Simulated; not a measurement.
# AlN (P6_3mc): Mo_Al, q = +1, part 2 of 2

One charge state (+1) of a substitutional impurity in AlN (P6_3mc), run in a cell of 72 host atoms with 1 Al taken out and 1 Mo put in.

Plane-wave PAW DFT, r2SCAN; relaxation and single points of a defect supercell at fixed charge in a uniform background.

So far: Starting point; Relaxation, r2SCAN.

### 2. Relaxation, r2SCAN (continued)

Level of this step: plane-wave PAW DFT, r2SCAN; relaxation of all atoms of a defect supercell at fixed charge in a uniform background; PAW set soft_1.

Relaxation path:

```
step  energy less that of the first step (eV)  largest force component (eV/Å)
   1                                   0.0000                          2.2668
   2                                  -2.3969                          0.8264
   3                                  -2.6945                          1.9872
   4                                  -2.8947                          0.2396
   5                                  -2.9056                          0.0468
   6                                  -2.9038                          0.0671
   7                                  -2.9064                          0.0070
```

Relaxation step 6 was tried and not accepted.

The atoms that moved most (Å, from the sites as typed, ahead of the random displacement, the mean shift of all atoms taken out):

```
atom      dx      dy      dz  length
Mo34   0.008  -0.005  -0.134   0.134
 N35   0.102  -0.059  -0.035   0.122
 N11  -0.100  -0.052  -0.033   0.117
 N43  -0.004   0.112  -0.032   0.117
 N36   0.004  -0.002   0.076   0.076
Al33   0.040  -0.023  -0.053   0.071
 Al9  -0.038  -0.021  -0.049   0.065
Al41  -0.001   0.043  -0.049   0.065
```

The largest force component ends at 0.0070 eV/Å, within the tolerance of 0.02 eV/Å. The energy fell by 2.91 eV, counted from the randomly displaced start.

Neighbours of Mo34 at the end:

```
atom  distance (Å)
 N35         1.964
 N11         1.972
 N43         1.972
 N40         2.056
 N36         2.869
Al33         3.025
Al41         3.028
 Al9         3.028
```

### 3. Levels and charges at this geometry

Defect states can disperse in a cell of this size, so the energy is taken again at a 2×2×2 shifted mesh, on the relaxed structure. This run also reports how far each state near the gap is spread, and the spin density at the nuclei.

The sampling is now a 2×2×2 shifted mesh.

File qp1_M2.point/input.yaml:

```yaml
crystal:
  checkpoint: "../qp1_M2.relax.run"
  host: checkpoint
total_charge: 1
basis:
  ecutwfc: 500
  xc_grid: 2
hamiltonian:
  xc: r2scan
  pseudopotentials: { kind: paw, paw: { folder: soft_1 } }
kpoints:
  mp_grid: { grid: [2, 2, 2], shift: [0.5, 0.5, 0.5] }
magnetization:
  spin_polarized: true
  initial_magnetization: 2
  spin_locking: { lock_magnetization: hard }
scf:
  occupations: { method: fermi_dirac, width: 0.01 }
  max_iter: 60
output:
  forces: true
  eigenvalues: true
  charged_corrections:
    epsilon: [4.49, 4.49, 4.72]
    static_epsilon: [8.15, 8.15, 9.65]
    defect_position: [0.444444, 0.555556, 0.499602]
  eigenstates: { localisation: true }
  populations: true
  efg: {}
checkpoint:
  read: "../qp1_M2.relax.run"
  write: "../qp1_M2.point.run"
  compress: false
  write_wavefunctions: false
  write_every: 100000
```

Launch:

```console
> dft run input.yaml --threads 4 --pin off --max-ram 15073MiB --backend cpu --events-out ev --progress --plain --runs-dir out
```

Numbers of over 12 decimals in the logs are rounded to 6 here.

Output:

```text
[...]
crystal.checkpoint: the structure is that of <dir>, a `relax` run, at its step 7: its result, under r2scan at a charge of 1 e; 72 atoms read, 1 with a starting moment; crystal.structure_sha256 for this input is
Mo: output.efg is read without spin–orbit coupling, which moves field gradients at and beside such atoms by some per cent and up to a factor of two; PAW files take it under magnetization.noncollinear and magnetization.spin_orbit
[...]
Crystal: 72 atoms, lattice volume = 748.907 Å³
Basis set: ecut = 500 eV, 18913 PW (Γ), exchange–correlation on 144×144×150 points (8 copies of the dense FFT grid, shifted against one another)
Bands: 222, of which v1, the nominal top of the filled ones, is band 149 counted from 1 (148 counted from 0)
Symmetry: 1 space group operations
[...]
k-points: 4 of 8 (time reversal used)
[...]
Stability of the state it starts from, as read at its close in the collinear treatment: not read, because the mixer in use, unlike msr1, does not test its closes by its own steps (another_mixer); its run was given moments
Starting moments: Σ|m| = 2 μB on 1 of 72 sites; this step starts from the density that it was given
[...]
SCF iter   8: F=-37857.648112 eV  HF=-37857.648112 eV  |F-HF|=1.41e-8  |Δ(HF+E_count)|=   2.24e-7  Δρ=2.08e-6 (↑2.00e-6 ↓2.08e-6)  dr2=6.98e-8  dr2_τ=1.03e-9  dr2_m=2.03e-9  M=2.000 μB ∫|m|=2.158 μB  ethr=3.36e-11  ⟨swp⟩=7.0  Hψ=7315  notcnv=0
SCF 1 converged in 8 iterations: F = -37857.648112 eV  dr2 = 6.98e-8
[...]
this state was not tested for a lower state beside it, because the mixer in use, unlike msr1, does not test its closes by its own steps (another_mixer; see scf.mixing.algorithm and scf.lower_state_search)
SCF converged after 8 iterations
Magnetization: 2.0000 μB (150.0000 up, 148.0000 down)
Absolute magnetization: 2.1625 μB (∫|ρ↑−ρ↓|, with the PAW one-centre terms)
[...]
Per-site moments (μB) at R_I (Å): [(1.867787909834023e-5, 0.776768), (0.00273882, 0.768200), (-0.000426047, 0.776495), [... 69 left out ...]
Free energy (F): -37857.648112 eV
[...]
Internal energy: -37857.648112 eV  (E = F + TS)
E sigma→0 (E₀):  -37857.648112 eV
Fermi energy:    10.003441 (↑ 10.003441, ↓ 9.034767) eV
[...]
--- Forces (eV/Å), atoms counted from 1 ---
  atom   1  Al     0.02797521    -0.01397971    -0.02125895
  atom   2  Al     0.04580848     0.01308128     0.02373722
  [... 6 atoms left out ...]
  atom   9  Al     0.02916784    -0.02450184    -0.03477019
  [... 1 atom left out ...]
  atom  11  N      0.03701689    -0.05105657     0.01500593
  [... 1 atom left out ...]
  atom  13  Al     0.02919179    -0.01914087    -0.01682203
  [... 20 atoms left out ...]
  atom  34  Mo    -0.10600869     0.06225058    -0.01850939
  atom  35  N      0.07147526    -0.03646501     0.01043230
  atom  36  N     -0.04568221     0.02497562     0.03901538
  atom  37  Al     0.02648511    -0.01617214    -0.02452290
  [... 2 atoms left out ...]
  atom  40  N     -0.03851306     0.01860830     0.00675751
  [... 2 atoms left out ...]
  atom  43  N      0.06005830    -0.00823296     0.00925787
  [... 1 atom left out ...]
  atom  45  Al     0.03111534    -0.01571550    -0.01586492
  [... 27 atoms left out ...]
  max |Σ_I F_I| component: 1.01e-2 eV/Å
--- PAW observables at the nuclei: V_zz in 10²¹ V/m², potentials from the cell's mean, atoms counted from 1 ---
  [... 16 lines on atoms farther from the defect left out ...]
  atom   9  Al V_zz =    +1.707745   η = 0.6354   by run symmetry: allowed
            electrostatic potential = -1231.098226 V   contact ρ = 10108.215579 e/Å³   contact ρ_s (e/Å³): all electrons +0.183494, valence +0.179435
  [... 2 lines on atoms farther from the defect left out ...]
  atom  11  N  V_zz =    -0.956523   η = 0.9159   by run symmetry: allowed
[...]
atom  13  Al V_zz =    +0.653149   η = 0.6254   by run symmetry: allowed
[...]
atom  34  Mo V_zz =    +0.683592   η = 0.9268   by run symmetry: allowed
[...]
atom  35  N  V_zz =    -0.913166   η = 0.7925   by run symmetry: allowed
[...]
atom  36  N  V_zz =    +1.286475   η = 0.0082   by run symmetry: allowed
[...]
atom  37  Al V_zz =    +0.591086   η = 0.5575   by run symmetry: allowed
[...]
atom  40  N  V_zz =    +1.599862   η = 0.0113   by run symmetry: allowed
[...]
atom  43  N  V_zz =    -0.954182   η = 0.9201   by run symmetry: allowed
[...]
atom  45  Al V_zz =    +0.653245   η = 0.6266   by run symmetry: allowed
[...]
F Makov-Payne    = n/a  (the rows are of the electrons' constant alone; dft place-levels tells what screens the charge)
[...]
--- Band table (eV; the first three rows and the last of 8) ---
[...]
[... further k-points left out ...]
--- Löwdin populations: 72 sites ---
  site symbol       q [e]    m [muB]
     0     Al      1.8530     0.0001
     1     Al      1.8713     0.0099
  [... 6 atoms left out ...]
     8     Al      1.8687     0.0068
  [... 1 atom left out ...]
    10      N      5.9050     0.0375
  [... 1 atom left out ...]
    12     Al      1.8710     0.0075
  [... 20 atoms left out ...]
    33     Mo     12.8279     1.7022
    34      N      5.9009     0.0370
    35      N      6.0473    -0.0036
    36     Al      1.8711     0.0073
  [... 2 atoms left out ...]
    39      N      5.9333     0.0466
  [... 2 atoms left out ...]
    42      N      5.9050     0.0375
  [... 1 atom left out ...]
    44     Al      1.8709     0.0075
  [... 27 atoms left out ...]
  spilling = 0.008024 (of n_electrons = 298.000000)
```

It took 2.9 min on 4 threads of Arm Neoverse V1, shared host; peak memory 4.7 GiB.

Under r2SCAN at a 2×2×2 shifted mesh the largest force component on this structure is 0.11 eV/Å, so it isn't at rest in these settings.

From eigenstates.tsv, first k-point; energies on the run's zero. The participation number counts the atoms that a state is spread over, of 72; bands count from 0.

```
spin  band  energy (eV)  occupation  participation  largest share on  share
down   142        6.603        1.00           38.9               N63   0.05
down   143        6.619        1.00           40.7               N39   0.05
down   144        6.770        1.00           40.8               N36   0.05
down   145        6.796        1.00           38.3               N23   0.05
down   146        6.858        1.00           37.6               N56   0.04
down   147        6.953        1.00           41.2               N24   0.04
down   148       11.106        0.00            2.6              Mo34   0.60
down   149       11.162        0.00            2.6              Mo34   0.60
down   150       11.423        0.00            4.3              Mo34   0.45
down   151       11.598        0.00            3.9              Mo34   0.48
down   152       12.040        0.00            4.7              Mo34   0.44
  up   144        6.746        1.00           41.4               N36   0.05
  up   145        6.791        1.00           37.8               N23   0.05
  up   146        6.847        1.00           37.4               N56   0.05
  up   147        6.942        1.00           40.5               N24   0.04
  up   148        8.992        1.00            2.7              Mo34   0.59
  up   149        9.051        1.00            2.8              Mo34   0.58
  up   150       10.955        0.00            4.4              Mo34   0.45
  up   151       11.089        0.00            4.1              Mo34   0.46
  up   152       11.664        0.00            4.3              Mo34   0.46
  up   153       13.198        0.00           65.2               Al1   0.02
  up   154       13.228        0.00           62.4               N11   0.03
```

Under r2SCAN at the first k-point of a 2×2×2 shifted mesh, the highest filled state is spin up, spread over 3 of 72 atoms, and the lowest empty one, 1.90 eV above it, is spin up, spread over 4 of 72 atoms.

Löwdin populations of the atoms near the centre, and their excess over far atoms of the same element, which can also hold differences between inequivalent host sites (the log counts sites from 0):

```
atom  distance from the centre (Å)  electrons  excess
Mo34                          0.13     12.828       -
 N40                          1.93      5.933  -0.131
 N11                          2.00      5.905  -0.159
 N43                          2.01      5.905  -0.159
 N35                          2.01      5.901  -0.163
 N36                          3.00      6.047  -0.017
Al13                          3.09      1.871   0.016
Al45                          3.10      1.871   0.016
```

The largest moments in the atoms' spheres: Mo34 0.96, N40 0.04, N43 0.03, N11 0.03, N35 0.03, Al33 0.00 μB.

Contact couplings A = (2/3) μ0 ge μB gN μN ρs / (2S h), for each element's most abundant magnetic isotope:

```
atom  isotope  distance from the centre (Å)  contact spin density (e/Å³)  A (MHz)
Mo34     95Mo                          0.13                        -3.89     84.4
Al33     27Al                          3.14                        0.186     16.0
 Al9     27Al                          3.13                        0.183     15.8
Al41     27Al                          3.13                        0.183     15.8
Al26     27Al                          3.16                        0.136     11.7
Al58     27Al                          3.16                        0.136     11.7
Al66     27Al                          3.16                        0.134     11.6
 Al2     27Al                          3.15                        0.134     11.6
Al10     27Al                          3.14                        0.134     11.6
Al42     27Al                          3.15                        0.134     11.6
```

From the caveats of place-levels on the r2SCAN run of this state at a 2×2×2 shifted mesh, each cut to its opening words:

- charge +1 (2 μB): flagged: stability check not made

### 4. Summary of results

| Item | Value |
| --- | --- |
| charge | +1 |
| total moment | 2.00 μB, locked in the input |
| energy gained in the first finished relaxation of this state as set up | 2.91 eV, from the randomly displaced start |
| largest displacement from the ideal sites | 0.13 Å |
| neighbours of Mo34 | N 1.96, N 1.97, N 1.97, N 2.06, N 2.87, Al 3.03, Al 3.03, Al 3.03 Å |
| correction by place-levels, image charge and alignment (r2SCAN) | 0.54 eV |
| move of Mo34 off its site | 0.13 Å |
| highest filled state at the first k-point | spin up, spread over 3 of 72 atoms |
| lowest empty state at the first k-point | 1.90 eV above it, spin up, spread over 4 of 72 atoms |
| largest contact hyperfine coupling | 84 MHz (95Mo, Mo34) |

**Reading.** At charge +1 the cell relaxes by 2.91 eV from its start (a figure that depends in part on that start) in its first finished relaxation; after the last one (r2SCAN) atoms stand up to 0.13 Å from the ideal sites; at the first k-point the highest filled state is spread over 3 of 72 atoms and the lowest empty one lies 1.90 eV above it. place-levels (r2SCAN) holds charge +1 at 2 μB (lowest) and 0 μB (0.99 eV over the lowest), and puts (+2/+1) at 1.15 eV and (+1/0) at 3.30 eV above the valence top, with a gap of 4.88 eV. The energy fell by 2.906 eV from the randomly displaced start; against the sites as typed, Mo34 ends farthest off, by 0.13 Å, once the mean shift is taken out. Against a neutral run at the same places, place-levels reads the difference in charge as narrow (1.01 Å where it is widest against the cell, wide from 1.40 Å); the carrier so read can be that of either run. What this leaves open: r2SCAN makes the gap too small and tends to spread out bound carriers; force components of up to 0.11 eV/Å remain in a run at the final settings.

[Logs are printed without paths, hosts, clocks, repeated set-up lines and the standing remarks that a program may print on its own settings, such as how far it seeks lower states.]

[Hosts, paths, dates, database ids (printed as entryN), source tags and the programs' standing remarks are cut or masked in the printed files.]

[A defect's name tells the site on which it was built; relaxed atoms can leave that site.]

[For some hosts the program warned that the k-mesh of the response run may be too coarse for force constants and the static dielectric constant; such warnings are not shown here.]
